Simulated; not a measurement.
# The substitutional impurity C_Li in LiF (Fm-3m) at charge −1

How does the lattice of LiF (Fm-3m) respond to C_Li at charge −1, and which states lie at the filling edge? The model is a cell of 54 host atoms with 1 Li taken out and 1 C put in.

Calculated with an electronic-structure code; plane-wave PAW DFT, PBEsol; relaxation and single points of a defect supercell at fixed charge in a uniform background.

## 1. The structure

The cell holds 54 atoms: 26 Li, 27 F and 1 C. Cell: a = 8.499 Å, b = 8.499 Å, c = 8.499 Å, α = 60.0°, β = 60.0°, γ = 60.0°. It derives from LiF (space group Fm-3m). Nearest the centre at fractional (0.667, 0.667, 0.333): C51 at 0.00 Å, F28 at 2.00 Å, F34 at 2.00 Å, F32 at 2.00 Å, F44 at 2.00 Å, F46 at 2.00 Å, F50 at 2.00 Å, Li13 at 2.83 Å. The cell carries charge −1.

Structure file:

```xyz
54
Lattice="0.0000 6.0099 6.0099 6.0099 0.0000 6.0099 6.0099 6.0099 0.0000" Properties=species:S:1:pos:R:3 pbc="T T T"
Li    0.0000    0.0000    0.0000
F     2.0033    2.0033    2.0033
Li    2.0033    2.0033    0.0000
F     4.0066    4.0066    2.0033
Li    4.0066    4.0066    0.0000
F     6.0099    6.0099    2.0033
Li    2.0033    0.0000    2.0033
F     4.0066    2.0033    4.0066
Li    4.0066    2.0033    2.0033
F     6.0099    4.0066    4.0066
Li    6.0099    4.0066    2.0033
F     8.0132    6.0099    4.0066
Li    4.0066    0.0000    4.0066
F     6.0099    2.0033    6.0099
Li    6.0099    2.0033    4.0066
F     8.0132    4.0066    6.0099
Li    8.0132    4.0066    4.0066
F    10.0165    6.0099    6.0099
Li    0.0000    2.0033    2.0033
F     2.0033    4.0066    4.0066
Li    2.0033    4.0066    2.0033
F     4.0066    6.0099    4.0066
Li    4.0066    6.0099    2.0033
F     6.0099    8.0132    4.0066
Li    2.0033    2.0033    4.0066
F     4.0066    4.0066    6.0099
Li    4.0066    4.0066    4.0066
F     6.0099    6.0099    6.0099
Li    6.0099    6.0099    4.0066
F     8.0132    8.0132    6.0099
Li    4.0066    2.0033    6.0099
F     6.0099    4.0066    8.0132
Li    6.0099    4.0066    6.0099
F     8.0132    6.0099    8.0132
Li    8.0132    6.0099    6.0099
F    10.0165    8.0132    8.0132
Li    0.0000    4.0066    4.0066
F     2.0033    6.0099    6.0099
Li    2.0033    6.0099    4.0066
F     4.0066    8.0132    6.0099
Li    4.0066    8.0132    4.0066
F     6.0099   10.0165    6.0099
Li    2.0033    4.0066    6.0099
F     4.0066    6.0099    8.0132
Li    4.0066    6.0099    6.0099
F     6.0099    8.0132    8.0132
Li    6.0099    8.0132    6.0099
F     8.0132   10.0165    8.0132
Li    4.0066    4.0066    8.0132
F     6.0099    6.0099   10.0165
C     6.0099    6.0099    8.0132
F     8.0132    8.0132   10.0165
Li    8.0132    8.0132    8.0132
F    10.0165   10.0165   10.0165
```

Known beforehand: the electronic dielectric constant, 2.09, and the static one, 9.46, from a response run on this crystal (DFPT, PBEsol) at that run's own cell.

The cell's shortest repeat is 8.5 Å.

Spin is on, and the cell's moment is fixed at 2 μB.

## 2. Relaxation, PBEsol

Random displacements of about 0.05 Å break the site symmetry at the start, so that the relaxation can reach a distorted minimum if there is one. Forces are taken at one point at (¼, ¼, ¼). The cell holds 1 electron more than the neutral one, with a uniform background that keeps it neutral on the whole. The moment is locked at 2 μB to get this spin state; other moments, where tried, are runs of their own.

File qm1_M2.relax/input.yaml:

```yaml
crystal:
  lattice:
    - [0.0, 2.00329385, 2.00329385]
    - [2.00329385, 0.0, 2.00329385]
    - [2.00329385, 2.00329385, 0.0]
  atoms:
    - { symbol: Li, position: [0.0, 0.0, 0.0] }
    - { symbol: F, position: [0.5, 0.5, 0.5] }
  supercell: [3, 3, 3]
  defects: [{ substitution: { at: 50, symbol: C } }]
total_charge: -1
basis:
  ecutwfc: 420
  xc_grid: 2
hamiltonian:
  xc: pbesol
  pseudopotentials: { kind: paw, paw: { folder: soft_1 }, xc_functional: pbe }
kpoints:
  mp_grid: { grid: [1, 1, 1], shift: [0.25, 0.25, 0.25] }
magnetization:
  spin_polarized: true
  initial_magnetization: 2
  spin_locking: { lock_magnetization: hard }
scf:
  occupations: { method: fixed }
  max_iter: 60
output:
  forces: true
  charged_corrections: { epsilon: 2.09, static_epsilon: 9.46 }
relax:
  f_tol: 0.02
  max_steps: 80
  random_displacement: { amplitude: 0.05, seed: 1835 }
checkpoint:
  write: "../qm1_M2.relax.run"
  compress: false
  write_wavefunctions: true
  write_every: 100000
```

Started as:

```sh
> dft run input.yaml --threads 4 --pin off --max-ram 7536MiB --backend cpu --events-out ev --progress --plain --runs-dir out
```

Numbers of over 12 decimals in the logs are rounded to 6 here.

The program printed:

```text
[... repeated set-up lines and file paths are left out, and long positions are rounded to six places ...]
Engine: dft, aarch64-unknown-linux-gnu
Pseudopotentials: kind: paw
Pseudopotential: Li, paw, valence charge 3, recommended cutoff 420 eV (normal), soft_1/Li.paw
Pseudopotential: F, paw, valence charge 7, recommended cutoff 420 eV (normal), soft_1/F.paw
Pseudopotential: C, paw, valence charge 4, recommended cutoff 420 eV (normal), soft_1/C.paw
Functional definition: PBEsol
  exchange = pbesol_x
  correlation = pbesol_c
Crystal: 54 atoms, lattice volume = 434.138 Å³
Basis set: ecut = 420 eV, 8441 PW (Γ), exchange–correlation on 120×120×120 points (8 copies of the dense FFT grid, shifted against one another)
Bands: 191, of which v1, the nominal top of the filled ones, is band 136 counted from 1 (135 counted from 0)
Symmetry: 1 space group operations
k-points: 1
Non-local potential: Li, projectors of the file, l = 0: 3, l = 1: 2, l = 2: 1
Non-local potential: F, projectors of the file, l = 0: 2, l = 1: 2, l = 2: 1
Non-local potential: C, projectors of the file, l = 0: 2, l = 1: 2, l = 2: 1
PAW form: soft (Blöchl's): semilocal exchange-correlation on the pseudo side does not see the compensation charge
PAW frozen core: F, regenerated for the run's functional, and the local potential with it (the file was generated under x = pbe(κ = 0.804, μ = 0.219515), c = pbe(β = 0.066725))
PAW frozen core: C, regenerated for the run's functional, and the local potential with it (the file was generated under x = pbe(κ = 0.804, μ = 0.219515), c = pbe(β = 0.066725))
PAW one-centre angular grid: Li, 110 points (default); XC on 64 Gauss nodes
PAW one-centre angular grid: F, 110 points (default); XC on 64 Gauss nodes
PAW one-centre angular grid: C, 110 points (default); XC on 64 Gauss nodes
Initial density: superposition of atomic densities (chi_scale 0.1, normalization cell, long waves kept (reshape's long-wave potential 0.10 eV rms))
Starting moments: Σ|m| = 2 μB on 54 of 54 sites
Initial wavefunctions: pseudopotential atomic-orbital guess
Functional: x = pbesol(κ = 0.804, μ = 0.123457), c = pbesol(β = 0.046)
SCF iter   1: F=—  HF=-27198.007794 eV  |F-HF|=—  |Δ(HF+E_count)|=         —  Δρ=4.02e-2 (↑4.02e-2 ↓3.75e-2)  dr2=1.27e1  dr2_m=1.14e0  M=2.000 μB ∫|m|=2.021 μB  β_m=0.30  ethr=3.10e-3  ⟨swp⟩=5.0  Hψ=1180  notcnv=0  defer=100
preconditioner: auto → Resta (q_TF=auto, 2.524 Å⁻¹)  ε∞=3.4  [insulator: Δε(μ)=0.090 eV  Ē_g=14.762 eV  n_scr=112 (ndim 8)  ℏωp=23.0 eV  f_vac=0.000  ε∞_Penn≈3.4]
spin=Collinear: Resta preconditioning applied to the charge; magnetization (m = ρ↑ − ρ↓) channel mixes plain (no charge-response kernel on spin).
SCF iter   2: F=—  HF=-27197.920816 eV  |F-HF|=—  |Δ(HF+E_count)|=   8.70e-2  Δρ=2.53e-2 (↑2.53e-2 ↓2.43e-2)  dr2=4.57e0  dr2_m=6.14e-1  M=2.000 μB ∫|m|=2.016 μB  β_m=0.50  ethr=3.10e-3  ⟨swp⟩=3.0  Hψ=550  notcnv=0  defer=104
SCF iter   3: F=—  HF=-27199.432912 eV  |F-HF|=—  |Δ(HF+E_count)|=    1.51e0  Δρ=8.90e-3 (↑8.90e-3 ↓8.71e-3)  dr2=6.85e-1  dr2_m=6.83e-2  M=2.000 μB ∫|m|=2.020 μB  β_m=0.62  ethr=1.68e-3  ⟨swp⟩=2.0  Hψ=513  notcnv=0  defer=106
SCF iter   4: F=—  HF=-27199.575890 eV  |F-HF|=—  |Δ(HF+E_count)|=   1.43e-1  Δρ=1.76e-3 (↑1.76e-3 ↓1.50e-3)  dr2=2.34e-2  dr2_m=1.68e-3  M=2.000 μB ∫|m|=2.026 μB  β_m=0.67  ethr=2.52e-4  ⟨swp⟩=2.5  Hψ=518  notcnv=0  defer=106
SCF iter   5: F=—  HF=-27199.588041 eV  |F-HF|=—  |Δ(HF+E_count)|=   1.22e-2  Δρ=8.26e-4 (↑8.26e-4 ↓6.85e-4)  dr2=5.33e-3  dr2_m=2.66e-4  M=2.000 μB ∫|m|=2.025 μB  β_m=0.75  ethr=8.61e-6  ⟨swp⟩=3.0  Hψ=470  notcnv=0  defer=106
SCF iter   6: F=—  HF=-27199.592594 eV  |F-HF|=—  |Δ(HF+E_count)|=   4.55e-3  Δρ=4.26e-4 (↑4.26e-4 ↓1.27e-4)  dr2=6.21e-4  dr2_m=1.59e-4  M=2.000 μB ∫|m|=2.025 μB  β_m=0.86  ethr=1.96e-6  ⟨swp⟩=2.0  Hψ=572  notcnv=0  defer=106
SCF iter   7: F=—  HF=-27199.592702 eV  |F-HF|=—  |Δ(HF+E_count)|=   1.08e-4  Δρ=1.95e-4 (↑1.95e-4 ↓1.19e-4)  dr2=1.90e-4  dr2_m=2.51e-5  M=2.000 μB ∫|m|=2.025 μB  β_m=0.90  ethr=2.28e-7  ⟨swp⟩=2.0  Hψ=467  notcnv=0  defer=106
SCF iter   8: F=—  HF=-27199.592700 eV  |F-HF|=—  |Δ(HF+E_count)|=   2.04e-6  Δρ=1.45e-4 (↑1.45e-4 ↓5.78e-5)  dr2=8.86e-5  dr2_m=1.58e-5  M=2.000 μB ∫|m|=2.025 μB  β_m=0.95  ethr=6.98e-8  ⟨swp⟩=2.0  Hψ=466  notcnv=0  defer=106
SCF iter   9: F=—  HF=-27199.592691 eV  |F-HF|=—  |Δ(HF+E_count)|=   9.13e-6  Δρ=3.04e-5 (↑3.04e-5 ↓1.85e-5)  dr2=6.21e-6  dr2_m=5.55e-7  M=2.000 μB ∫|m|=2.025 μB  β_m=0.88  ethr=3.68e-9  ⟨swp⟩=2.0  Hψ=1126  notcnv=0
SCF iter  10: F=-27199.592689 eV  HF=-27199.592690 eV  |F-HF|=6.04e-7  |Δ(HF+E_count)|=   1.12e-6  Δρ=1.13e-5 (↑1.13e-5 ↓9.16e-6)  dr2=9.35e-7  dr2_m=5.29e-8  M=2.000 μB ∫|m|=2.025 μB  ethr=2.28e-9  ⟨swp⟩=3.0  Hψ=828  notcnv=0
SCF 1 converged in 10 iterations: F = -27199.592689 eV  dr2 = 9.35e-7
  greatest PAW one-centre occupation: 1.000 electrons in one spin orbital (limit 2), on the Li atom at site 28 (counted from 0), in its partial waves of l = 0
relax step   1: F+E_penalty+E_count = -27199.59268943 eV  Δ(F+E_penalty+E_count) = +0.000e0 eV  max|allowed force component| = 4.158e0 eV/Å  Δτ_max = 0.0000 Å  (10 SCF iters, dr2 threshold 1.00e-5 eV, accepted)
[... the SCF cycles and remarks between the steps are left out from here to the last step ...]
relax step   2: F+E_penalty+E_count = -27202.17943915 eV  Δ(F+E_penalty+E_count) = -2.587e0 eV  max|allowed force component| = 1.743e0 eV/Å  Δτ_max = 0.1962 Å  (6 SCF iters, dr2 threshold 1.00e-4 eV, accepted)
relax step   3: F+E_penalty+E_count = -27202.88585471 eV  Δ(F+E_penalty+E_count) = -7.064e-1 eV  max|allowed force component| = 6.222e-1 eV/Å  Δτ_max = 0.1677 Å  (6 SCF iters, dr2 threshold 1.00e-4 eV, accepted)
relax step   4: F+E_penalty+E_count = -27202.99944153 eV  Δ(F+E_penalty+E_count) = -1.136e-1 eV  max|allowed force component| = 4.099e-1 eV/Å  Δτ_max = 0.0839 Å  (6 SCF iters, dr2 threshold 4.94e-5 eV, accepted)
relax step   5: F+E_penalty+E_count = -27202.99785181 eV  Δ(F+E_penalty+E_count) = +1.590e-3 eV  max|allowed force component| = 8.424e-1 eV/Å  Δτ_max = 0.1953 Å  (7 SCF iters, dr2 threshold 2.14e-5 eV, rejected (line search))
relax step   6: F+E_penalty+E_count = -27203.11588981 eV  Δ(F+E_penalty+E_count) = -1.164e-1 eV  max|allowed force component| = 2.669e-1 eV/Å  Δτ_max = 0.0952 Å  (9 SCF iters, accepted)
relax step   7: F+E_penalty+E_count = -27203.16418320 eV  Δ(F+E_penalty+E_count) = -4.829e-2 eV  max|allowed force component| = 4.659e-1 eV/Å  Δτ_max = 0.1000 Å  (6 SCF iters, dr2 threshold 3.02e-5 eV, accepted)
[...]
relax step  11: F+E_penalty+E_count = -27203.46424524 eV  Δ(F+E_penalty+E_count) = -8.333e-2 eV  max|allowed force component| = 7.955e-1 eV/Å  Δτ_max = 0.1042 Å  (6 SCF iters, dr2 threshold 1.00e-4 eV, accepted)
relax step  12: F+E_penalty+E_count = -27203.57739089 eV  Δ(F+E_penalty+E_count) = -1.131e-1 eV  max|allowed force component| = 6.129e-1 eV/Å  Δτ_max = 0.1946 Å  (6 SCF iters, dr2 threshold 1.00e-4 eV, accepted)
relax step  13: F+E_penalty+E_count = -27203.63168158 eV  Δ(F+E_penalty+E_count) = -5.429e-2 eV  max|allowed force component| = 2.907e-1 eV/Å  Δτ_max = 0.1951 Å  (6 SCF iters, dr2 threshold 1.00e-4 eV, accepted)
relax step  14: F+E_penalty+E_count = -27203.65481786 eV  Δ(F+E_penalty+E_count) = -2.314e-2 eV  max|allowed force component| = 6.061e-1 eV/Å  Δτ_max = 0.1541 Å  (7 SCF iters, dr2 threshold 1.90e-5 eV, accepted)
relax step  15: F+E_penalty+E_count = -27203.69379872 eV  Δ(F+E_penalty+E_count) = -3.898e-2 eV  max|allowed force component| = 2.986e-1 eV/Å  Δτ_max = 0.0679 Å  (6 SCF iters, dr2 threshold 8.26e-5 eV, accepted)
relax step  16: F+E_penalty+E_count = -27203.80260830 eV  Δ(F+E_penalty+E_count) = -1.088e-1 eV  max|allowed force component| = 4.149e-1 eV/Å  Δτ_max = 0.2000 Å  (7 SCF iters, dr2 threshold 2.16e-5 eV, accepted)
relax step  17: F+E_penalty+E_count = -27203.83763050 eV  Δ(F+E_penalty+E_count) = -3.502e-2 eV  max|allowed force component| = 1.275e-1 eV/Å  Δτ_max = 0.0956 Å  (6 SCF iters, dr2 threshold 4.18e-5 eV, accepted)
relax step  18: F+E_penalty+E_count = -27203.83953173 eV  Δ(F+E_penalty+E_count) = -1.901e-3 eV  max|allowed force component| = 1.065e-2 eV/Å  Δτ_max = 0.0212 Å  (6 SCF iters, dr2 threshold 1.54e-6 eV, accepted)
iter 1 solved again at ethr=1.09e-10 eV; its pass at ethr=3.10e-3 eV (dr2=2.96e-7 eV) is discarded
SCF iter   1: F=—  HF=-27203.839532 eV  |F-HF|=—  |Δ(HF+E_count)|=         —  Δρ=6.20e-6 (↑5.78e-6 ↓6.20e-6)  dr2=2.96e-7  dr2_m=3.39e-8  M=2.000 μB ∫|m|=2.039 μB  β_m=0.30  ethr=1.09e-10  ⟨swp⟩=1.0  Hψ=888  notcnv=0  defer=96
iter 2 did not close the SCF: its close was put off for a magnetic moment that had not settled (scf_convergence_deferred on its scf_iter line)
SCF iter   2: F=-27203.839532 eV  HF=-27203.839532 eV  |F-HF|=7.24e-9  |Δ(HF+E_count)|=   3.72e-8  Δρ=3.40e-6 (↑2.73e-6 ↓3.40e-6)  dr2=6.38e-8  dr2_m=2.07e-8  M=2.000 μB ∫|m|=2.039 μB  β_m=0.42  ethr=3.68e-11  ⟨swp⟩=1.5  Hψ=870  notcnv=0
iter 3 did not close the SCF: its close was put off for a magnetic moment that had not settled (scf_convergence_deferred on its scf_iter line)
SCF iter   3: F=-27203.839532 eV  HF=-27203.839532 eV  |F-HF|=9.03e-9  |Δ(HF+E_count)|=   2.03e-8  Δρ=1.76e-6 (↑1.27e-6 ↓1.76e-6)  dr2=1.49e-8  dr2_m=6.63e-9  M=2.000 μB ∫|m|=2.039 μB  β_m=0.71  ethr=2.35e-11  ⟨swp⟩=1.0  Hψ=842  notcnv=0
SCF iter   4: F=-27203.839532 eV  HF=-27203.839532 eV  |F-HF|=4.40e-10  |Δ(HF+E_count)|=   1.34e-8  Δρ=2.69e-7 (↑2.16e-7 ↓2.69e-7)  dr2=6.55e-10  dr2_m=9.70e-12  M=2.000 μB ∫|m|=2.039 μB  ethr=5.49e-12  ⟨swp⟩=1.0  Hψ=901  notcnv=0
SCF 19 converged in 4 iterations: F = -27203.839532 eV  dr2 = 6.55e-10
relax step  19: F+E_penalty+E_count = -27203.83953189 eV  Δ(F+E_penalty+E_count) = -1.624e-7 eV  max|allowed force component| = 1.070e-2 eV/Å  Δτ_max = 0.0000 Å  (4 SCF iters, accepted)
NSCF: frozen V_eff on 1 k-points
the band table was solved once a step of the walk had ended and its energy, with any forces and stress, was formed, with the checks that follow a solve (1824 applications of the Hamiltonian). They found nothing against the state; [...]
SCF converged after 4 iterations
Magnetization: 2.0000 μB (137.0000 up, 135.0000 down)
Absolute magnetization: 2.0401 μB (∫|ρ↑−ρ↓|, with the PAW one-centre terms)
Spin contamination: 0.0052 ħ² per cell (⟨S²⟩ above its minimum at these occupations)
Per-site moments (μB) at R_I (Å): [(-9.539700082035063e-5, 0.740889), (7.651193943467397e-5, 0.793184), (0.000144476, 0.806484), [... 51 left out ...]
Free energy (F): -27203.839532 eV
Harris-Foulkes:  -27203.839532 eV  (|F-HF|=4.40e-10)
Internal energy: -27203.839532 eV  (E = F + TS)
E sigma→0 (E₀):  -27203.839532 eV
Fermi energy:    5.453828 (↑ 5.453828, ↓ 2.801215) eV
--- Per-component energies (eV) ---
  E_band       = -3060.528231
  E_kinetic    = 5907.164148
  E_local      = -17654.336819  (includes V_loc(G=0)·N_el)
  E_nonlocal   = 1891.530797
  E_hartree    = 6126.264374
  E_xc         = -2362.620044
  E_vxc        = -3049.784746  (∫ρ·V_xc dr)
  E_paw        = -6040.523851  (= ΣΔE_a)
  E_vpaw       = -2407.657265  (= ΣTr[D̂ρ^β])
  E_aug_tail   = 0.026064  (compensation charges beyond the density's cutoff)
  E_ewald      = -15072.511252
  E_core_change = 1.167052  (= ΣΔE_core)
  E_smearing   = -0.000000  (= −TS)
  E_closure    = -0.000000  (closes the sum)
  E_deformation_potential = -15.687330  (in the stress; not in F)
  Σ components = -27203.839532   (vs F -27203.839532, Δ=0.00e0)
--- Forces (eV/Å), atoms counted from 1 ---
  atom   1  Li     0.00035648    -0.00057609    -0.00218166
  atom   2  F      0.00051364     0.00028585     0.00051769
  [... 25 atoms left out ...]
  atom  28  F     -0.00006675     0.00098282    -0.00176696
  [... 3 atoms left out ...]
  atom  32  F     -0.00122407    -0.00253937     0.00171776
  [... 1 atom left out ...]
  atom  34  F     -0.00074679     0.00075129    -0.00021662
  atom  35  Li     0.00004616     0.00063699    -0.00057222
  [... 8 atoms left out ...]
  atom  44  F      0.00276401     0.00092831     0.00020233
  [... 1 atom left out ...]
  atom  46  F     -0.00065976     0.00248436    -0.00935836
  atom  47  Li    -0.00002477    -0.00050331     0.00539673
  [... 2 atoms left out ...]
  atom  50  F     -0.00073742    -0.00403259     0.01069486
  atom  51  C     -0.00279093     0.00806959    -0.00286815
  [... 1 atom left out ...]
  atom  53  Li     0.00107764     0.00052500    -0.00007735
  [... 1 atom left out ...]
  max |Σ_I F_I| component: 1.84e-5 eV/Å
--- Charged-cell corrections in eV (Makov–Payne, q = -1.000 e, ε = 9.460) ---
  F (periodic)     = -27203.839532  (uncorrected; the corrections below are reported, never added to it)
  E_corr1          = +0.290309  (monopole, q²α_M/2εL)
  F Makov-Payne    = -27203.549223  (F + E_corr1; no measured alignment; for a localised charge, not one spread in a band: unchecked)
  no potential alignment in this run, which stands beside a crystal: run the host's input off dft write-host-input, and read the two finished runs by dft place-levels (neither reads a slab, a wire or a sheet, whose cell leaves a vacuum)
--- Band table (eV) ---
  k-point 0 ↑: bands = ["-39.3158", "-39.3065", "-39.2995", "-39.2279", [... 183 left out ...] "18.5176", "18.5610", "18.8510", "19.1046"]
  k-point 0 ↓: bands = ["-39.3050", "-39.2950", "-39.2854", "-39.2272", [... 183 left out ...] "18.5434", "18.6339", "18.9009", "19.1397"]
--- Relaxed structure (19 steps of the walk, 18 accepted, 0 SCFs on fresh bases) ---
  F+E_penalty+E_count = -27203.83953189 eV   max|allowed force component| = 1.070e-2 eV/Å
  atoms:
    - { symbol: Li, position: [0.001186, 0.007807, -0.007398] }
    - { symbol: F, position: [0.165689, 0.168782, 0.164306] }
    [... 25 atoms left out ...]
    - { symbol: F, position: [0.481564, 0.489549, 0.510872] }
    [... 3 atoms left out ...]
    - { symbol: F, position: [0.491739, 0.843024, 0.157329] }
    [... 1 atom left out ...]
    - { symbol: F, position: [0.472905, 0.858856, 0.512071] }
    - { symbol: Li, position: [0.337541, 0.672563, 0.656021] }
    [... 8 atoms left out ...]
    - { symbol: F, position: [0.843327, 0.488227, 0.141233] }
    [... 1 atom left out ...]
    - { symbol: F, position: [0.819890, 0.422257, 0.579797] }
    - { symbol: Li, position: [0.633912, 0.324233, 0.675653] }
    [... 2 atoms left out ...]
    - { symbol: F, position: [0.846442, 0.863901, 0.136244] }
    - { symbol: C, position: [0.796481, 0.591506, 0.408286] }
    [... 1 atom left out ...]
    - { symbol: Li, position: [0.652745, 0.684263, 0.663655] }
    [... 1 atom left out ...]
```

Elapsed: 2.1 min, on 4 threads of Arm Neoverse V1, shared host; peak memory 1.2 GiB; 8 min of CPU time.

The steps of the relaxation:

```
step  energy less that of the first step (eV)  largest force component (eV/Å)
   1                                   0.0000                          4.1576
   2                                  -2.5867                          1.7429
   3                                  -3.2932                          0.6222
   4                                  -3.4068                          0.4099
   5                                  -3.4052                          0.8424
   6                                  -3.5232                          0.2669
   7                                  -3.5715                          0.4659
   8                                  -3.6263                          0.6359
   9                                  -3.7007                          0.7492
  10                                  -3.7882                          0.8100
  11                                  -3.8716                          0.7955
  12                                  -3.9847                          0.6129
  13                                  -4.0390                          0.2907
  14                                  -4.0621                          0.6061
  15                                  -4.1011                          0.2986
  16                                  -4.2099                          0.4149
  17                                  -4.2449                          0.1275
  18                                  -4.2468                          0.0106
  19                                  -4.2468                          0.0107
```

Relaxation step 5 was tried and not accepted.

The atoms that moved most (Å, from the sites as typed, ahead of the random displacement, the mean shift of all atoms taken out):

```
atom      dx      dy      dz  length
 C51  -0.004   1.231   0.327   1.274
 F46   0.010   0.399  -0.549   0.679
Li47  -0.003  -0.142  -0.253   0.290
 F50  -0.001  -0.104   0.261   0.281
 F44  -0.226  -0.092  -0.012   0.244
 F34   0.224  -0.090  -0.011   0.241
Li15  -0.001  -0.062   0.222   0.230
 F28   0.000  -0.045  -0.175   0.180
```

The largest force component ends at 0.0107 eV/Å, within the tolerance of 0.02 eV/Å. The energy fell by 4.25 eV, counted from the randomly displaced start.

Neighbours of C51 at the end:

```
atom  distance (Å)
 F46         1.463
Li15         2.026
 Li9         2.211
Li53         2.218
 F50         2.353
 F44         2.612
 F34         2.614
Li47         2.659
```

Among the atoms that came to bonding distance: F46–C51 1.46 Å (from 2.00).

[end of part 1 of 2]

[Logs are printed without paths, hosts, clocks, repeated set-up lines and the standing remarks that a program may print on its own settings, such as how far it seeks lower states.]

[Hosts, paths, dates, database ids (printed as entryN), source tags and the programs' standing remarks are cut or masked in the printed files.]

[A defect's name tells the site on which it was built; relaxed atoms can leave that site.]

[For some hosts the program warned that the k-mesh of the response run may be too coarse for force constants and the static dielectric constant; such warnings are not shown here.]
